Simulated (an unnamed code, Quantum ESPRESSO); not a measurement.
# CsI (Fm-3m): phonons by linear response

Aim: the phonon dispersion of CsI (Fm-3m), checked by a second program.

Method: DFT LDA, scalar-relativistic, plane waves, PseudoDojo stringent norm-conserving pseudopotentials, in Quantum ESPRESSO 7.5.

Most raw output is cut from this account.

## 1. Set-up

Symmetry: Fm-3m, No. 225, cubic system. The conventional cell has a = 7.810 Å, b = 7.810 Å, c = 7.810 Å, α = 90.00°, β = 90.00°, γ = 90.00°. Nearest to Cs lie 6 I at 3.91 Å. Nearest to I lie 6 Cs at 3.91 Å. Farther neighbours and most contacts between anions are not listed.

Structure file:

```
Cs I
1.0
    -3.90508    0.00000    3.90508
     0.00000    3.90508    3.90508
    -3.90508    3.90508    0.00000
Cs I
1 1
Direct
  0.00000 0.00000 0.00000
  0.50000 0.50000 0.50000
```

## 2. A first look

A cheap run with smearing and empty bands tells whether the crystal has a gap, which decides between fixed occupations and smearing later on.

File probe.in:

```
&control
   calculation = 'scf'
   prefix = 'x'
   outdir = './tmp'
   pseudo_dir = './pseudo'
   tprnfor = .true.
   tstress = .true.
   verbosity = 'high'
/
&system
   ibrav = 2
   celldm(1) = 14.75906811
   nat = 2
   ntyp = 2
   ecutwfc = 76.0
   occupations = 'smearing'
   smearing = 'gaussian'
   degauss = 0.01
/
&electrons
   conv_thr = 1.0d-07
   mixing_beta = 0.7
   electron_maxstep = 100
/
ATOMIC_SPECIES
 Cs    132.9055  Cs.upf
 I     126.9045  I.upf
ATOMIC_POSITIONS crystal
 Cs     0.000000000   0.000000000   0.000000000
 I      0.500000000   0.500000000   0.500000000
K_POINTS automatic
 4 4 4 0 0 0
```

The run is started by

```sh
> OMP_NUM_THREADS=1 mpirun -n 2 pw.x -nk 2 -in probe.in > probe.out
```

Elapsed: 8.6 s, on 2 MPI ranks of Intel Xeon Platinum 8375C at 2.90GHz (Ice Lake), shared host; 17 s of CPU time.

Read from the output:

* volume per atom: 59.55 Å³
* pressure: -1.3 GPa
* gap on the k-mesh: 3.538 eV

A gap of 3.5 eV opens on this mesh, so the crystal is taken as an insulator; the start stands at -1.3 GPa.

## 3. Relaxing the cell and atoms

The relaxation runs at a cutoff a fifth above that of the response, since stress converges more slowly with the basis than frequencies do. Forces and stress are brought to rest with tight thresholds.

File relax.in:

```
&control
   calculation = 'vc-relax'
   prefix = 'x'
   outdir = './tmp'
   pseudo_dir = './pseudo'
   tprnfor = .true.
   tstress = .true.
   forc_conv_thr = 2.0d-05
   etot_conv_thr = 1.0d-07
   nstep = 40
/
&system
   ibrav = 2
   celldm(1) = 14.75906811
   nat = 2
   ntyp = 2
   ecutwfc = 91
   occupations = 'fixed'
   nbnd = 15
/
&electrons
   conv_thr = 1.0d-11
   mixing_beta = 0.7
   electron_maxstep = 100
/
&ions
/
&cell
   press_conv_thr = 0.2
/
ATOMIC_SPECIES
 Cs    132.9055  Cs.upf
 I     126.9045  I.upf
ATOMIC_POSITIONS crystal
 Cs     0.000000000   0.000000000   0.000000000
 I      0.500000000   0.500000000   0.500000000
K_POINTS automatic
 4 4 4 0 0 0
```

The run is started by

```sh
> OMP_NUM_THREADS=1 mpirun -n 2 pw.x -nk 2 -in relax.in > relax.out
```

Run time: 90 s. Hardware: 2 MPI ranks.

Relaxation path:

```tsv
step	energy less that of the first step (eV)	largest force (eV/Å)	pressure (GPa)	volume (Å³)
1	0.0000	0.0000	-1.29	119.10
2	-0.0062	0.0000	-1.25	118.32
3	-0.0151	0.0000	-1.19	117.15
4	-0.0275	0.0000	-1.09	115.42
5	-0.0436	0.0000	-0.92	112.85
6	-0.0617	0.0000	-0.61	109.06
7	-0.0727	0.0000	0.00	103.54
8	-0.0727	0.0000	0.00	103.53
9	-0.0724	0.0000	0.00	103.53
```

```tsv
conventional cell, symmetrised	before	after	change
a (Å)	7.810	7.454	-4.6 %
b (Å)	7.810	7.454	-4.6 %
c (Å)	7.810	7.454	-4.6 %
volume (Å³/atom)	59.55	51.76	-13.1 %
```

The relaxed structure:

```
CELL_PARAMETERS angstrom
-3.72682 0.00000 3.72682
0.00000 3.72682 3.72682
-3.72682 3.72682 0.00000
ATOMIC_POSITIONS crystal
Cs 0.00000 0.00000 0.00000
I 0.50000 0.50000 0.50000
```

The last row of the table of steps is pw.x's closing run on a basis chosen anew for the final cell, so its energy can jump.

Read from the output:

| Property | Result |
| --- | --- |
| volume per atom | 51.76 Å³ |
| pressure | 0.001 GPa |
| gap on the k-mesh | 3.833 eV |

The volume changes by -13.1 % from the cell with which this run began.

## 4. Ground state

The response is built on this ground state, so it is converged far tighter than an energy would need. With a gap, occupations are fixed, which also allows the response to an electric field.

File scf.in:

```
&control
   calculation = 'scf'
   prefix = 'x'
   outdir = './tmp'
   pseudo_dir = './pseudo'
   tprnfor = .true.
   tstress = .true.
/
&system
   ibrav = 2
   celldm(1) = 14.08535647
   nat = 2
   ntyp = 2
   ecutwfc = 76.0
   occupations = 'fixed'
   nbnd = 15
/
&electrons
   conv_thr = 1.0d-12
   mixing_beta = 0.7
   electron_maxstep = 100
/
ATOMIC_SPECIES
 Cs    132.9055  Cs.upf
 I     126.9045  I.upf
ATOMIC_POSITIONS crystal
 Cs     0.000000000   0.000000000   0.000000000
 I      0.500000000   0.500000000   0.500000000
K_POINTS automatic
 4 4 4 0 0 0
```

The run is started by

```sh
> OMP_NUM_THREADS=1 mpirun -n 2 pw.x -nk 2 -in scf.in > scf.out
```

Run time: 11 s. Hardware: 2 MPI ranks; 21 s of CPU time.

This step gave:

```yaml
pressure: -0.002 GPa
```

The cell stands at -0.002 GPa, close enough for phonons.

## 5. Linear response on the mesh

Linear response treats each wavevector in the unit cell, with no supercell; the 2×2×2 mesh fixes the range of the force constants to be had.

File ph.in:

```
phonons
&inputph
   prefix = 'x'
   outdir = './tmp'
   fildyn = 'x.dyn'
   tr2_ph = 1.0d-18
   epsil = .true.
   ldisp = .true.
   nq1 = 2
   nq2 = 2
   nq3 = 2
/
```

The run is started by

```sh
> OMP_NUM_THREADS=1 mpirun -n 2 ph.x -nk 2 -in ph.in > ph.out
```

The job ended after 10 min (2 MPI ranks).

This step gave:

```yaml
miss_of_the_charge_sum_rule: 0.02146 e
largest_acoustic_frequency_at_the_zone_centre_before_the_sum_rule: 1.45 cm⁻¹
highest_optical_zone_centre_mode_no_lo_to_term: 71.77 cm⁻¹
lowest_optical_zone_centre_mode: 71.77 cm⁻¹
mean_high_frequency_dielectric_constant: 3.075
largest_born_charge_in_size_third_of_the_trace: 1.222 e
lowest_mode_on_the_q_mesh_acoustic_ones_at_the_zone_centre_apart: 16.76 cm⁻¹
```

Frequencies (cm⁻¹) at each irreducible wavevector; negative means imaginary. Frequencies by wavevector:

```tsv
q (fractions)	star	mode 1	mode 2	mode 3	mode 4	mode 5	mode 6
0 0 0	1	1.45	1.45	1.45	71.77	71.77	71.77
0 0 -0.5	4	52.11	52.11	55.53	55.53	64.17	70.9
0 -0.5 -0.5	3	16.76	16.76	33.28	73.51	73.51	75.34
```

Born charge (rows field, columns displacement), before the sum rule (e), principal values of the symmetric part by kind of site:

```tsv
atom	atoms with these values	low	middle	high	mean
Cs1	1	1.20	1.20	1.20	1.20
I2	1	-1.22	-1.22	-1.22	-1.22
```

In full for I2:

```
-1.22  0.00  0.00
 0.00 -1.22  0.00
 0.00  0.00 -1.22
```

High-frequency dielectric tensor:

```
3.08 0.00 0.00
0.00 3.08 0.00
0.00 0.00 3.08
```

The acoustic modes at Γ come out as far as 1.4 cm⁻¹ from zero, where they should vanish, a small numerical error; the Born charges miss their sum rule by 0.021 e, which is fair.

## 6. Force constants in real space

The dynamical matrices of the mesh are Fourier-transformed to force constants in real space, after the long-range dipole part is taken out.

File q2r.in:

```
&input
   fildyn = 'x.dyn'
   zasr = 'crystal'
   flfrc = 'x.fc'
/
```

The run is started by

```sh
> q2r.x < q2r.in > q2r.out
```

Elapsed: 0.62 s, on 1 thread.

## 7. Interpolated phonon bands

From the force constants any wavevector is cheap; points of the mesh come back as solved, but for the sum rule and, in polar crystals, the LO-TO term at Γ; the rest is interpolation.

File matdyn.in:

```
&input
   asr = 'crystal'
   flfrc = 'x.fc'
   flfrq = 'x.freq'
   flvec = 'x.modes'
   q_in_band_form = .true.
   q_in_cryst_coord = .true.
/
8
  0.0000000   0.0000000   0.0000000  12  ! GAMMA
  0.0000000   0.5000000   0.5000000  12  ! X
  0.0000000   0.6250000   0.3750000   1  ! U
 -0.3750000   0.3750000   0.0000000  12  ! K
  0.0000000   0.0000000   0.0000000  12  ! GAMMA
  0.0000000   0.5000000   0.0000000  12  ! L
 -0.2500000   0.5000000   0.2500000  12  ! W
  0.0000000   0.5000000   0.5000000   1  ! X
```

The run is started by

```sh
> matdyn.x -in matdyn.in > matdyn.out
```

Run time: 0.69 s. Hardware: 1 thread.

This step gave:

```
lowest frequency on the path : 0 cm⁻¹
```

Matdyn.x, sum rule crystal. Phonon branches along the path, in cm⁻¹:

```tsv
point	branch 1	branch 2	branch 3	branch 4	branch 5	branch 6
Γ	0	0	0	72	72	93
halfway	16	16	54	71	74	74
X	17	17	33	74	74	75
halfway	22	25	33	72	73	75
U	31	31	40	68	71	76
jump to K	31	31	40	68	71	76
halfway	20	42	47	60	74	79
Γ	0	0	0	72	72	93
halfway	31	31	37	67	67	87
L	52	52	56	56	64	71
halfway	38	39	57	58	70	73
W	27	27	55	56	75	75
halfway	21	32	34	69	74	76
X	17	17	33	74	74	75
```

All branches are real along the path.

## 8. Density of states

Sums over the zone need many more wavevectors than were solved, so the interpolation is sampled on a dense mesh.

File matdyn.in:

```
&input
   asr = 'crystal'
   flfrc = 'x.fc'
   dos = .true.
   fldos = 'x.dos'
   nk1 = 10
   nk2 = 10
   nk3 = 10
   deltaE = 0.3
/
```

The run is started by

```sh
> matdyn.x -in matdyn.in > matdyn.out
```

Elapsed: 1.5 s, on 1 thread.

Read from the output:

```
share of modes beyond 3i cm⁻¹ on the dense interpolated mesh : 0
zero-point energy per atom                                   : 10.01 meV
heat capacity at 300 K                                       : 24.79 J/(mol atoms K)
vibrational entropy at 300 K                                 : 60.74 J/(mol atoms K)
```

Tetrahedra. The phonon density of states by wavenumber; read off at these points; values in 1/cm⁻¹/cell:

```tsv
wavenumber (cm⁻¹)	total	Cs	I
0.00	0	0	0
2.50	6.7e-5	3.3e-5	3.3e-5
5.00	2.7e-4	1.4e-4	1.3e-4
7.50	6.3e-4	3.2e-4	3.0e-4
10.00	0.00278	0.00142	0.00136
12.50	0.00737	0.00377	0.00360
15.00	0.00956	0.00489	0.00468
17.50	0.0205	0.0104	0.0101
20.00	0.0587	0.0291	0.0296
22.50	0.0630	0.0313	0.0318
25.00	0.0815	0.0401	0.0414
27.50	0.0859	0.0421	0.0438
30.00	0.0893	0.0437	0.0456
32.50	0.0830	0.0410	0.0420
35.00	0.0809	0.0403	0.0405
37.50	0.0757	0.0384	0.0372
40.00	0.0722	0.0376	0.0346
42.50	0.0725	0.0388	0.0337
45.00	0.0745	0.0412	0.0333
47.50	0.0692	0.0378	0.0314
50.00	0.0765	0.0352	0.0414
52.50	0.0846	0.0276	0.0570
54.60	0.0987	0.0276	0.0711
55.00	0.0944	0.0264	0.0680
57.50	0.0110	0.00394	0.00705
60.00	0.104	0.0467	0.0576
62.50	0.109	0.0504	0.0590
65.00	0.105	0.0505	0.0545
67.50	0.126	0.0660	0.0597
70.00	0.148	0.0792	0.0683
72.50	0.228	0.125	0.103
75.00	0.422	0.236	0.186
77.50	0.0436	0.0247	0.0189
80.00	0.0245	0.0135	0.0110
82.50	0.0179	0.00958	0.00832
85.00	0.0133	0.00692	0.00637
87.50	0.0102	0.00518	0.00502
90.00	0.00574	0.00286	0.00288
92.50	7.8e-4	3.8e-4	4.0e-4
```

Harmonic thermodynamic functions per atom, summed over the density of states scaled to three modes an atom; melting is ignored. Thermodynamic functions:

```tsv
T (K)	F_vib (meV/atom)	S (J/mol-atom/K)	C_V (J/mol-atom/K)
0	10.01	0	0
50	6.06	18.54	20.22
100	-7.9	33.94	23.61
200	-52.71	50.72	24.6
300	-110.8	60.74	24.79
400	-177.6	67.88	24.86
500	-251	73.43	24.89
600	-329.5	77.97	24.91
700	-412.4	81.81	24.91
800	-498.9	85.14	24.92
900	-588.7	88.07	24.93
1000	-681.4	90.7	24.93
```

At 300 K the heat capacity has reached 99 % of the Dulong-Petit value.

## 9. Modes with the sum rule

A rigid shift of the crystal must cost nothing, but grids and finite bases break this; the acoustic sum rule is imposed before the matrix is diagonalised again. With Born charges the intensities follow, and the static dielectric tensor.

File dynmat.in:

```
&input
   fildyn = 'x.dyn1'
   asr = 'simple'
   fileig = 'dynmat.eig'
   lperm = .true.
/
```

The run is started by

```sh
> dynmat.x -in dynmat.in > dynmat.out
```

The job ended after 0.6 s (1 thread).

Read from the output:

| Property | Result |
| --- | --- |
| highest optical zone-centre mode (no LO-TO term) | 71.76 cm⁻¹ |
| lowest optical zone-centre mode | 71.76 cm⁻¹ |
| mean static dielectric constant | 5.161 |

Unit eigenvectors of the mass-weighted matrix after the sum rule; no LO-TO term. Modes at Γ, with each element's share of the kinetic energy:

```tsv
mode	frequency (cm⁻¹)	symmetry	Cs %	I %
1	0.0	acoustic	51	49
2	0.0	acoustic	51	49
3	0.0	acoustic	51	49
4	71.8	T1u	49	51
5	71.8	T1u	49	51
6	71.8	T1u	49	51
```

Displacements in mode 4 (71.8 cm⁻¹), the largest set to 1:
```
Cs1 -0.95  0.00  0.00
I2   1.00  0.00  0.00
```

Degenerate modes summed, no LO-TO term. Infrared lines, with heights relative to the strongest:

```tsv
position (cm⁻¹)	lines merged	label	IR intensity, relative
72	3	T1u	100
```

Static dielectric tensor (ions relaxed, fixed cell):

```
5.16 0.00 0.00
0.00 5.16 0.00
0.00 0.00 5.16
```

The rule moves no optical mode by more than 0.1 cm⁻¹.

## 10. Sum rules set otherwise (asr crystal)

The rule can be imposed in more than one way; the choices should agree where the raw error is small.

File dynmat.in:

```
&input
   fildyn = 'x.dyn1'
   asr = 'crystal'
   fileig = 'dynmat.eig'
   lperm = .true.
/
```

The run is started by

```sh
> dynmat.x -in dynmat.in > dynmat.out
```

The job ended after 0.59 s (1 thread).

Read from the output:

* highest optical zone-centre mode (no LO-TO term): 71.77 cm⁻¹
* lowest optical zone-centre mode: 71.77 cm⁻¹
* mean static dielectric constant: 5.160

Zone-centre frequencies as printed; negative means imaginary. Modes:

```tsv
mode	frequency (cm⁻¹)
1	0
2	0
3	0
4	71.77
5	71.77
6	71.77
```

Against the first rule no mode moves by more than 0.1 cm⁻¹.

## 11. Sum rules set otherwise (asr no)

Without the rule the raw error of the acoustic modes shows.

File dynmat.in:

```
&input
   fildyn = 'x.dyn1'
   asr = 'no'
   fileig = 'dynmat.eig'
   lperm = .true.
/
```

The run is started by

```sh
> dynmat.x -in dynmat.in > dynmat.out
```

It took 0.59 s on 1 thread.

Numbers from this step:

* mean static dielectric constant: 5.161

Zone-centre frequencies as printed; negative means imaginary. Modes:

```tsv
mode	frequency (cm⁻¹)
1	1.45
2	1.45
3	1.45
4	71.77
5	71.77
6	71.77
```

Against the first rule no mode moves by more than 1.5 cm⁻¹.

## 12. The LO-TO splitting (1 0 0)

A longitudinal polar mode sets up a macroscopic field that stiffens it; the term hangs on the direction from which q goes to zero.

File dynmat.in:

```
&input
   fildyn = 'x.dyn1'
   asr = 'simple'
   fileig = 'dynmat.eig'
   q(1) = 1.0
   q(2) = 0.0
   q(3) = 0.0
/
```

The run is started by

```sh
> dynmat.x -in dynmat.in > dynmat.out
```

Elapsed: 0.59 s, on 1 thread.

Read from the output:

| Property | Result |
| --- | --- |
| highest mode moved by the LO-TO term | 92.96 cm⁻¹ |

Zone-centre frequencies as printed; negative means imaginary. Modes:

```tsv
mode	frequency (cm⁻¹)
1	0
2	0
3	0
4	71.76
5	71.76
6	92.96
```

The field moves one mode, from 72 to 93 cm⁻¹; the others stay.

## 13. The dispersion under another sum rule (asr no)

The sum rule corrects the force constants themselves, so it can shift branches at any wavevector, low ones most.

File matdyn.in:

```
&input
   asr = 'no'
   flfrc = 'x.fc'
   flfrq = 'x.freq'
   flvec = 'x.modes'
   q_in_band_form = .true.
   q_in_cryst_coord = .true.
/
8
  0.0000000   0.0000000   0.0000000   8  ! GAMMA
  0.0000000   0.5000000   0.5000000   8  ! X
  0.0000000   0.6250000   0.3750000   1  ! U
 -0.3750000   0.3750000   0.0000000   8  ! K
  0.0000000   0.0000000   0.0000000   8  ! GAMMA
  0.0000000   0.5000000   0.0000000   8  ! L
 -0.2500000   0.5000000   0.2500000   8  ! W
  0.0000000   0.5000000   0.5000000   1  ! X
```

The run is started by

```sh
> matdyn.x -in matdyn.in > matdyn.out
```

Elapsed: 0.66 s, on 1 thread.

Read from the output:

| Item | Value |
| --- | --- |
| lowest frequency on the path | 1.445 cm⁻¹ |

At the labelled points the branches move by no more than 1.5 cm⁻¹.

[end of part 1 of 2]

[Host names and launcher messages were left out of these logs when they were recorded.]

[Logs are printed without paths, hosts, clocks, repeated set-up lines and the standing remarks that a program may print on its own settings, such as how far it seeks lower states.]

[Hosts, paths, dates, database ids (printed as entryN), source tags and the programs' standing remarks are cut or masked in the printed files.]
